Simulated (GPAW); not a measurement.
## CrN: which magnetic order is lowest

Aim: find out whether CrN carries moments, and which collinear order costs least.

Calculated with GPAW 26.7.0; revPBE; plane waves with GPAW's PAW setups, scalar-relativistic.

Most raw output is cut from this account.

### Step 1. The structure

Symmetry: F-43m, No. 216, cubic system. The conventional cell has a = 4.400 Å, b = 4.400 Å, c = 4.400 Å, α = 90.00°, β = 90.00°, γ = 90.00°. Nearest to Cr lie 4 N at 1.91 Å. Nearest to N lie 4 Cr at 1.91 Å. Farther neighbours and most contacts between anions are not listed.

The cell comes from a database of computed structures and need not be the stable phase.

The settings of this session are not all sound (see the inputs), so it shows what such settings give, not the properties of the crystal.

### Step 2. Start 1: ferro +

Parallel moments need no larger cell; this start tests for a ferromagnetic state only.

File order1.py:

```python
import json
import numpy as np
from ase import Atoms
from ase.parallel import paropen, parprint
from gpaw import GPAW

atoms = Atoms(['Cr', 'N'],
    cell=[[0.0, 2.19985822, 2.19985822],
         [2.19985822, 0.0, 2.19985822],
         [2.19985822, 2.19985822, 0.0]],
    scaled_positions=[[0.25, 0.25, 0.25],
         [0.0, 0.0, 0.0]],
    pbc=True,
    magmoms=[3.0, 0.0])
atoms.calc = GPAW(mode={'name': 'pw', 'ecut': 700},
    xc='revPBE',
    kpts={'size': (8, 8, 8), 'gamma': True},
    occupations={'name': 'fermi-dirac', 'width': 0.2},
    convergence={'density': 1e-05, 'energy': 1e-05},
    maxiter=200,
    symmetry={'tolerance': 1e-4},
    txt='order1.txt')
e = atoms.get_potential_energy(force_consistent=True)
res = {'free_energy': e, 'energy_sigma0': atoms.get_potential_energy(), 'fermi_energy': atoms.calc.get_fermi_level()}
res['moments'] = atoms.get_magnetic_moments().tolist()
res['total'] = atoms.get_magnetic_moment()
parprint('site moments (muB):', np.round(res['moments'], 3))
parprint(f"total moment: {res['total']:.3f} muB")
parprint(f'free energy: {e:.6f} eV')
atoms.calc.write('order1.gpw')
with paropen('results.json', 'w') as f:
    json.dump(res, f)
```

Started as:

```bash
OMP_NUM_THREADS=1 python3 order1.py > order1.log
```

Wall time 13 s (1 MPI rank of Arm Neoverse V2, shared host); peak memory 0.16 GiB.

Numbers from this step:

```yaml
magnetization: 1.840 μB
final_state: ferromagnetic
largest_moment: 1.824 μB
```

After 13 cycles the largest moment stands at 1.82 μB.

### Step 3. Start 2: antiferro q=(0,0,1/2) +-

Another pattern of signs weighs the neighbour shells otherwise.

The cell is doubled to 4 atoms to hold this order. Its mesh is chosen so that both cells sample the same points.

File order2.py:

```python
import json
import numpy as np
from ase import Atoms
from ase.parallel import paropen, parprint
from gpaw import GPAW

atoms = Atoms(['Cr', 'Cr', 'N', 'N'],
    cell=[[0.0, 2.19985822, 2.19985822],
         [2.19985822, 0.0, 2.19985822],
         [4.39971644, 4.39971644, 0.0]],
    scaled_positions=[[0.25, 0.25, 0.125],
         [0.25, 0.25, 0.625],
         [0.0, 0.0, 0.0],
         [0.0, 0.0, 0.5]],
    pbc=True,
    magmoms=[3.0, -3.0, 0.0, 0.0])
atoms.calc = GPAW(mode={'name': 'pw', 'ecut': 700},
    xc='revPBE',
    kpts={'size': (8, 8, 4), 'gamma': True},
    occupations={'name': 'fermi-dirac', 'width': 0.2},
    convergence={'density': 1e-05, 'energy': 1e-05},
    maxiter=200,
    symmetry={'tolerance': 1e-4},
    txt='order2.txt')
e = atoms.get_potential_energy(force_consistent=True)
res = {'free_energy': e, 'energy_sigma0': atoms.get_potential_energy(), 'fermi_energy': atoms.calc.get_fermi_level()}
res['moments'] = atoms.get_magnetic_moments().tolist()
res['total'] = atoms.get_magnetic_moment()
parprint('site moments (muB):', np.round(res['moments'], 3))
parprint(f"total moment: {res['total']:.3f} muB")
parprint(f'free energy: {e:.6f} eV')
atoms.calc.write('order2.gpw')
with paropen('results.json', 'w') as f:
    json.dump(res, f)
```

Started as:

```bash
OMP_NUM_THREADS=1 python3 order2.py > order2.log
```

The job ended after 95 s (1 MPI rank; peak memory 0.28 GiB).

Spin moment in the augmentation sphere by atom:

| atom | spin moment in the augmentation sphere (μB) |
| --- | --- |
| Cr1 | 1.73 |
| Cr2 | -1.73 |
| N3 | -0.04 |
| N4 | 0.04 |

Read from the output:

* magnetization: 0 μB
* final state: antiferromagnetic

It lies 41.2 meV a seeded atom over the first start, and its largest moment is 1.73 μB against 1.82 μB.

### Step 4. Start 3: antiferro q=(0,1/2,1/2) +-

The cell is doubled to 4 atoms to hold this order. Its mesh is chosen so that both cells sample the same points.

order3.py is the script of step 3 with these lines changed:

```diff
@@ -8,8 +8,8 @@
     cell=[[0.0, 2.19985822, 2.19985822],
-         [2.19985822, 0.0, 2.19985822],
-         [4.39971644, 4.39971644, 0.0]],
-    scaled_positions=[[0.25, 0.25, 0.125],
-         [0.25, 0.25, 0.625],
+         [4.39971644, 0.0, 4.39971644],
+         [4.39971644, 2.19985822, 2.19985822]],
+    scaled_positions=[[0.25, 0.0, 0.25],
+         [0.25, 0.5, 0.25],
          [0.0, 0.0, 0.0],
-         [0.0, 0.0, 0.5]],
+         [0.0, 0.5, 0.0]],
     pbc=True,
@@ -18,3 +18,3 @@
     xc='revPBE',
-    kpts={'size': (8, 8, 4), 'gamma': True},
+    kpts={'size': (8, 4, 8), 'gamma': True},
     occupations={'name': 'fermi-dirac', 'width': 0.2},
@@ -23,3 +23,3 @@
     symmetry={'tolerance': 1e-4},
-    txt='order2.txt')
+    txt='order3.txt')
 e = atoms.get_potential_energy(force_consistent=True)
@@ -31,3 +31,3 @@
 parprint(f'free energy: {e:.6f} eV')
-atoms.calc.write('order2.gpw')
+atoms.calc.write('order3.gpw')
 with paropen('results.json', 'w') as f:
```

Started as:

```bash
OMP_NUM_THREADS=1 python3 order3.py > order3.log
```

Run time: 4.2 min. Hardware: 1 MPI rank; peak memory 0.39 GiB.

The program warns that the cell vectors are strongly skewed. A reduced cell would be the safer input.

Spin moment in the augmentation sphere by atom:

| atom | spin moment in the augmentation sphere (μB) |
| --- | --- |
| Cr1 | 1.60 |
| Cr2 | -1.60 |
| N3 | 0.00 |
| N4 | 0.00 |

Numbers from this step:

| Quantity | Value |
| --- | --- |
| magnetization | 0 μB |
| final state | antiferromagnetic |

It lies 68.9 meV a seeded atom over the first start, and its largest moment is 1.60 μB against 1.82 μB.

### Step 5. Start 4: no spin polarisation

This run holds no moments, which gives a state to set the others against.

File nospin.py:

```python
import json
import numpy as np
from ase import Atoms
from ase.parallel import paropen, parprint
from gpaw import GPAW

atoms = Atoms(['Cr', 'N'],
    cell=[[0.0, 2.19985822, 2.19985822],
         [2.19985822, 0.0, 2.19985822],
         [2.19985822, 2.19985822, 0.0]],
    scaled_positions=[[0.25, 0.25, 0.25],
         [0.0, 0.0, 0.0]],
    pbc=True)
atoms.calc = GPAW(mode={'name': 'pw', 'ecut': 700},
    xc='revPBE',
    kpts={'size': (8, 8, 8), 'gamma': True},
    occupations={'name': 'fermi-dirac', 'width': 0.2},
    convergence={'density': 1e-05, 'energy': 1e-05},
    maxiter=200,
    symmetry={'tolerance': 1e-4},
    txt='nospin.txt')
e = atoms.get_potential_energy(force_consistent=True)
res = {'free_energy': e, 'energy_sigma0': atoms.get_potential_energy(), 'fermi_energy': atoms.calc.get_fermi_level()}
parprint(f'free energy: {e:.6f} eV')
atoms.calc.write('nospin.gpw')
with paropen('results.json', 'w') as f:
    json.dump(res, f)
```

Started as:

```bash
OMP_NUM_THREADS=1 python3 nospin.py > nospin.log
```

Elapsed: 7 s, on 1 MPI rank; peak memory 0.14 GiB.

Numbers from this step:

| Quantity | Value |
| --- | --- |
| final state | non-magnetic (no spin polarisation) |

It lies 234 meV a seeded atom over the first start.

### Step 6. Ranking

These are free energies at a smearing of 0.2 eV, so its entropy term is in the differences. They are divided by the number of seeded atoms, so that cells of unlike size compare. Wavevectors q in the names are fractions of the reciprocal vectors of the first run's cell.

Orders:

| start | final state | typed order kept | energy over the lowest (meV a seeded atom) | largest site moment (μB) | net moment (μB a primitive cell) | mesh matched | CPU time (s) |
| --- | --- | --- | --- | --- | --- | --- | --- |
| ferro + | ferromagnetic | yes | 0 | 1.824 | 1.84 | yes | 13.2 |
| antiferro q=(0,0,1/2) +- | antiferromagnetic | yes | 41.2 | 1.727 | 0 | yes | 95.1 |
| antiferro q=(0,1/2,1/2) +- | antiferromagnetic | yes | 68.87 | 1.597 | 0 | yes | 252.9 |
| no spin polarisation | non-magnetic | - | 233.8 | 0 | 0 | yes | 7.01 |

### Step 7. What came out

| Property | Result |
| --- | --- |
| lowest state found | ferromagnetic (typed ferro +) |
| largest site moment | 1.82 μB |
| next state | antiferromagnetic, 41.2 meV a seeded atom higher |
| energy gained by spin polarisation | 234 meV a seeded atom |

In words: The lowest state found is ferromagnetic, reached from the start ferro +, with moments up to 1.82 μB. The next state costs 41 meV a seeded atom. This is the lowest of 4 finished starts, no proof of the ground state.

[Logs and program files are shortened in this print: banners, set-up blocks, solver, clock and traceback lines can be left out without a mark of their own.]

[Logs are printed without paths, hosts, clocks, repeated set-up lines and the standing remarks that a program may print on its own settings, such as how far it seeks lower states.]

[Hosts, paths, dates, database ids (printed as entryN), source tags and the programs' standing remarks are cut or masked in the printed files.]

[Where a cell is said to come from a database of computed structures, the database is the Materials Project.]
